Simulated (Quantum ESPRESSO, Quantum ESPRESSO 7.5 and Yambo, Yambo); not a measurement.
# Quasiparticle gap of Cu2O (Cuprite) in Yambo

Wanted: ground state, empty states, screening and self-energy for Cu2O (Cuprite).

Method: LDA and many-body steps on it, plane waves, in Quantum ESPRESSO 7.5 and Yambo 5.3.0.

Report form: the programs' logs are mostly left out.

The database entry behind the starting cell differs from later determinations by our own check (0.1 to 0.3 % short, probably kX units), so it need not match the best structure at ambient conditions.

In doubt: a PseudoDojo file used here is known to give poor structures and forces, which bears on pressures, cells, forces and phonons.

**1. The starting structure**

Symmetry: Pn-3m, No. 224, cubic system. The conventional cell has a = 4.260 Å, b = 4.260 Å, c = 4.260 Å, α = 90.00°, β = 90.00°, γ = 90.00°. Nearest to Cu lie 2 O at 1.84 Å. O has 4 Cu at 1.84 Å nearest. Farther neighbours and most contacts between anions are not listed.

The cell and positions come from the Crystallography Open Database and are kept as given unless a step says otherwise.

**2. Ground state**

This step: Quantum ESPRESSO 7.5; DFT, LDA, plane waves, norm-conserving pseudopotentials.

The ground-state density comes first.

Contents of pw.in:

```
&control
  calculation = 'scf'
  prefix = 'x'
  outdir = 'o'
  pseudo_dir = 'pseudo'
/
&system
  ibrav = 0
  nat = 6
  ntyp = 2
  ecutwfc = 76.0
  nbnd = 51
  force_symmorphic = .true.
/
&electrons
  conv_thr = 1e-10
  electron_maxstep = 80
  mixing_beta = 0.5
/
ATOMIC_SPECIES
  Cu 63.546 Cu.upf
  O 15.999 O.upf
CELL_PARAMETERS angstrom
  4.2600000000 0.0000000000 0.0000000000
  0.0000000000 4.2600000000 0.0000000000
  0.0000000000 0.0000000000 4.2600000000
ATOMIC_POSITIONS crystal
  Cu 0.2500000000 0.2500000000 0.2500000000
  Cu 0.2500000000 0.7500000000 0.7500000000
  Cu 0.7500000000 0.7500000000 0.2500000000
  Cu 0.7500000000 0.2500000000 0.7500000000
  O 0.0000000000 0.0000000000 0.0000000000
  O 0.5000000000 0.5000000000 0.5000000000
K_POINTS automatic
  6 6 6 0 0 0
```

Started as:

```bash
OMP_NUM_THREADS=1 mpirun -n 4 pw.x -nk 4 -in pw.in > pw.out
```

It took 28 s on 4 MPI ranks of Arm Neoverse V1, shared host; peak memory 0.45 GiB.

Numbers from this step:

```yaml
total_energy: -21517.7143 eV
gap: 0.5079 eV
k_of_the_valence_top: 0, 0, 0
k_of_the_conduction_bottom: 0, 0, 0
least_direct_gap: 0.5079 eV
```

The gap is direct, at Γ.

**3. Bands along the symmetry lines**

The cheap functional maps the bands first; the places of the edges decide which points the dearer methods must see.

Contents of pw.in:

```
&control
  calculation = 'bands'
  prefix = 'x'
  outdir = 'o'
  pseudo_dir = 'pseudo'
/
&system
  ibrav = 0
  nat = 6
  ntyp = 2
  ecutwfc = 76.0
  nbnd = 50
  force_symmorphic = .true.
/
&electrons
  conv_thr = 1e-9
  electron_maxstep = 80
  diago_full_acc = .true.
  diago_thr_init = 5e-6
/
ATOMIC_SPECIES
  Cu 63.546 Cu.upf
  O 15.999 O.upf
CELL_PARAMETERS angstrom
  4.2600000000 0.0000000000 0.0000000000
  0.0000000000 4.2600000000 0.0000000000
  0.0000000000 0.0000000000 4.2600000000
ATOMIC_POSITIONS crystal
  Cu 0.2500000000 0.2500000000 0.2500000000
  Cu 0.2500000000 0.7500000000 0.7500000000
  Cu 0.7500000000 0.7500000000 0.2500000000
  Cu 0.7500000000 0.2500000000 0.7500000000
  O 0.0000000000 0.0000000000 0.0000000000
  O 0.5000000000 0.5000000000 0.5000000000
K_POINTS crystal
  50
  0.00000000 0.00000000 0.00000000 1
  0.00000000 0.06250000 0.00000000 1
  0.00000000 0.12500000 0.00000000 1
  0.00000000 0.18750000 0.00000000 1
  0.00000000 0.25000000 0.00000000 1
  0.00000000 0.31250000 0.00000000 1
  0.00000000 0.37500000 0.00000000 1
  0.00000000 0.43750000 0.00000000 1
  0.00000000 0.50000000 0.00000000 1
  0.06250000 0.50000000 0.00000000 1
  0.12500000 0.50000000 0.00000000 1
  0.18750000 0.50000000 0.00000000 1
  0.25000000 0.50000000 0.00000000 1
  0.31250000 0.50000000 0.00000000 1
  0.37500000 0.50000000 0.00000000 1
  0.43750000 0.50000000 0.00000000 1
  0.50000000 0.50000000 0.00000000 1
  0.43750000 0.43750000 0.00000000 1
  0.37500000 0.37500000 0.00000000 1
  0.31250000 0.31250000 0.00000000 1
  0.25000000 0.25000000 0.00000000 1
  0.18750000 0.18750000 0.00000000 1
  0.12500000 0.12500000 0.00000000 1
  0.06250000 0.06250000 0.00000000 1
  0.00000000 0.00000000 0.00000000 1
  0.06250000 0.06250000 0.06250000 1
  0.12500000 0.12500000 0.12500000 1
  0.18750000 0.18750000 0.18750000 1
  0.25000000 0.25000000 0.25000000 1
  0.31250000 0.31250000 0.31250000 1
  0.37500000 0.37500000 0.37500000 1
  0.43750000 0.43750000 0.43750000 1
  0.50000000 0.50000000 0.50000000 1
  0.43750000 0.50000000 0.43750000 1
  0.37500000 0.50000000 0.37500000 1
  0.31250000 0.50000000 0.31250000 1
  0.25000000 0.50000000 0.25000000 1
  0.18750000 0.50000000 0.18750000 1
  0.12500000 0.50000000 0.12500000 1
  0.06250000 0.50000000 0.06250000 1
  0.00000000 0.50000000 0.00000000 1
  0.50000000 0.50000000 0.50000000 1
  0.50000000 0.50000000 0.43750000 1
  0.50000000 0.50000000 0.37500000 1
  0.50000000 0.50000000 0.31250000 1
  0.50000000 0.50000000 0.25000000 1
  0.50000000 0.50000000 0.18750000 1
  0.50000000 0.50000000 0.12500000 1
  0.50000000 0.50000000 0.06250000 1
  0.50000000 0.50000000 0.00000000 1
```

Wall time 14 s (4 MPI ranks); peak memory 0.31 GiB.

Numbers from this step:

- gap: 0.5079 eV
- k of the valence top: 0, 0, 0
- k of the conduction bottom: 0, 0, 0
- least direct gap: 0.5079 eV

The gap is 0.508 eV, as in the run before at this level.

The electronic bands at the labelled points (eV, zero at the top of the highest filled band):

| point | band 41 | band 42 | band 43 | band 44 | band 45 | band 46 | band 47 | band 48 |
| --- | --- | --- | --- | --- | --- | --- | --- | --- |
| Γ | -1.45 | 0.00 | 0.00 | 0.00 | 0.51 | 1.19 | 1.19 | 7.82 |
| halfway | -1.50 | -1.36 | -0.16 | -0.16 | 1.03 | 2.13 | 2.56 | 6.96 |
| X | -1.17 | -1.17 | -0.42 | -0.42 | 2.23 | 2.23 | 4.21 | 4.21 |
| halfway | -1.22 | -1.22 | -0.56 | -0.56 | 2.21 | 2.21 | 3.87 | 3.87 |
| M | -1.19 | -1.19 | -0.67 | -0.67 | 1.89 | 1.89 | 3.80 | 3.80 |
| halfway | -1.46 | -1.21 | -0.57 | -0.30 | 1.44 | 2.51 | 3.13 | 5.35 |
| Γ | -1.45 | 0.00 | 0.00 | 0.00 | 0.51 | 1.19 | 1.19 | 7.82 |
| halfway | -1.47 | -0.84 | -0.84 | -0.50 | 1.83 | 3.12 | 3.12 | 4.57 |
| R | -1.05 | -0.54 | -0.54 | -0.54 | 2.40 | 2.40 | 2.40 | 4.81 |
| halfway | -1.23 | -1.07 | -0.73 | -0.57 | 2.28 | 2.86 | 3.05 | 4.44 |
| X | -1.17 | -1.17 | -0.42 | -0.42 | 2.23 | 2.23 | 4.21 | 4.21 |
| jump to R | -1.05 | -0.54 | -0.54 | -0.54 | 2.40 | 2.40 | 2.40 | 4.81 |
| halfway | -0.93 | -0.93 | -0.91 | -0.58 | 1.74 | 3.25 | 3.25 | 3.45 |
| M | -1.19 | -1.19 | -0.67 | -0.67 | 1.89 | 1.89 | 3.80 | 3.80 |

**4. Empty states on the mesh, 4×4×4 mesh, 158 bands**

The sums over transitions need many empty states on a uniform mesh; this step solves for them.

Contents of pw.in:

```
&control
  calculation = 'nscf'
  prefix = 'x'
  outdir = 'o'
  pseudo_dir = 'pseudo'
/
&system
  ibrav = 0
  nat = 6
  ntyp = 2
  ecutwfc = 76.0
  nbnd = 158
  force_symmorphic = .true.
/
&electrons
  conv_thr = 1e-9
  electron_maxstep = 80
  diago_full_acc = .true.
  diago_thr_init = 5e-6
/
ATOMIC_SPECIES
  Cu 63.546 Cu.upf
  O 15.999 O.upf
CELL_PARAMETERS angstrom
  4.2600000000 0.0000000000 0.0000000000
  0.0000000000 4.2600000000 0.0000000000
  0.0000000000 0.0000000000 4.2600000000
ATOMIC_POSITIONS crystal
  Cu 0.2500000000 0.2500000000 0.2500000000
  Cu 0.2500000000 0.7500000000 0.7500000000
  Cu 0.7500000000 0.7500000000 0.2500000000
  Cu 0.7500000000 0.2500000000 0.7500000000
  O 0.0000000000 0.0000000000 0.0000000000
  O 0.5000000000 0.5000000000 0.5000000000
K_POINTS automatic
  4 4 4 0 0 0
```

The job ended after 23 s (4 MPI ranks; peak memory 0.54 GiB).

This step gave:

```
gap                                                           : 0.5079 eV
k of the valence top                                          : 0, 0, 0
k of the conduction bottom                                    : 0, 0, 0
least direct gap                                              : 0.5079 eV
k points computed                                             : 10
lowest point of the top converged band, above the valence top : 64.8436 eV
```

On this mesh the gap is 0.508 eV.

**5. Conversion and set-up**

This step: Yambo 5.3.0; conversion and set-up on LDA, plane waves, norm-conserving pseudopotentials.

The states are converted to the many-body program's format and the q mesh is built.

Started as:

```bash
(cd o/x.save; p2y > p2y.log; mv SAVE ../..); yambo > setup.log
```

**6. Screening and self-energy, 4×4×4 mesh, 158 bands, screening to 122.5 eV**

G0W0 replaces the xc potential by the self-energy, built once from these orbitals. Only a window of levels is corrected, while the sums run over the empty bands that the input names.

This step: G0W0 on LDA, plane waves, norm-conserving pseudopotentials.

Contents of gw1.in:

```
HF_and_locXC
gw0
dyson
ppa
em1d
rim_cut
RandQpts= 1000000
RandGvec= 1 RL
EXXRLvcs= 76 Ry
VXCRLvcs= 304 Ry
Chimod= "HARTREE"
% BndsRnXp
 1 | 158 |
%
NGsBlkXp= 9 Ry
% LongDrXp
 1 | 1 | 1 |
%
% GbndRnge
 1 | 158 |
%
DysSolver= "n"
ExtendOut
PPAPntXp= 27.21138 eV
% QPkrange
 1 | 10 | 30 | 48 |
%
```

Started as:

```bash
OMP_NUM_THREADS=1 mpirun -n 4 yambo -F gw1.in -J gw1 -C gw1 > gw1.log
```

This step gave:

```
G0W0 gap on the mesh                         : 1.350 eV
starting gap on the mesh                     : 0.5079 eV
k of the valence top                         : 0, 0, 0
k of the conduction bottom                   : 0, 0, 0
least direct G0W0 gap on the computed points : 1.350 eV
Z at the valence top                         : 0.7343
Z at the conduction bottom                   : 0.7429
```

The gap on the mesh goes from 0.51 eV to 1.35 eV, a correction of +0.84 eV.

Limits: finite bands, cutoff and mesh; d shell near the gap, gap tends to lie low; coarse k mesh. v1 is the top filled band, c1 the lowest empty one. Levels before and after the correction, in eV, zero at the valence-band top of each column:

|  | conduction bottom | valence top |
| --- | --- | --- |
| Kohn-Sham | 0.51 | 0.00 |
| G0W0 | 1.35 | 0.00 |

|  | level | energy (eV) |
| --- | --- | --- |
| Kohn-Sham | Γ v4 | -1.455 |
| Kohn-Sham | Γ v3-v1 | 0.000 |
| Kohn-Sham | Γ c1 | 0.508 |
| Kohn-Sham | Γ c2-c3 | 1.194 |
| Kohn-Sham | Γ c4 | 7.818 |
| G0W0 | Γ v4 | -1.707 |
| G0W0 | Γ v3-v1 | 0.000 |
| G0W0 | Γ c1 | 1.350 |
| G0W0 | Γ c2-c3 | 1.520 |
| G0W0 | Γ c4 | 8.852 |

**7. Where the time went**

Times are wall times on the hardware named with each run, good to a factor of about two.

| step | time | memory (GiB) |
| --- | --- | --- |
| ground state | 28 s | 0.45 |
| bands along the symmetry lines | 14 s | 0.31 |
| empty states on the mesh | 23 s | 0.54 |

**8. Results**

| Quantity | Value |
| --- | --- |
| LDA gap | 0.51 eV, direct |
| G0W0 gap on the mesh | 1.35 eV |
| GW settings | 4×4×4 mesh, 158 bands, screening to 122.5 eV, Godby-Needs plasmon pole |
| known limits | not at the basis limit; d shell near the gap, gap tends to lie low; coarse k mesh |

What this shows: G0W0 moves the gap on the mesh from 0.51 eV to 1.35 eV (+0.84 eV), with Z of 0.73 and 0.74 at the edges. The dearest step here is «screening and self-energy». Bands and cutoff are finite, so the gap is not at the basis limit. The miss can reach some tenths of an eV and take either sign; the mesh is an error of its own. The 4×4×4 mesh is coarse for this cell, which bears on the long-range parts of exchange and screening. A d shell, filled or nearly so, lies near the gap. One-shot GW converges very slowly in bands there, not always from below, and on a semilocal start the gap tends to come out low; starts rich in exact exchange can overshoot instead.

[Paths, hosts, dates, memory and timing lines, banners, echoed tables and standing remarks are left out of the program output.]

[Logs are printed without paths, hosts, clocks, repeated set-up lines and the standing remarks that a program may print on its own settings, such as how far it seeks lower states.]

[Runs of the session that timed out or met a known fault of the program may be left out.]

[Hosts, paths, dates, database ids (printed as entryN), source tags and the programs' standing remarks are cut or masked in the printed files.]
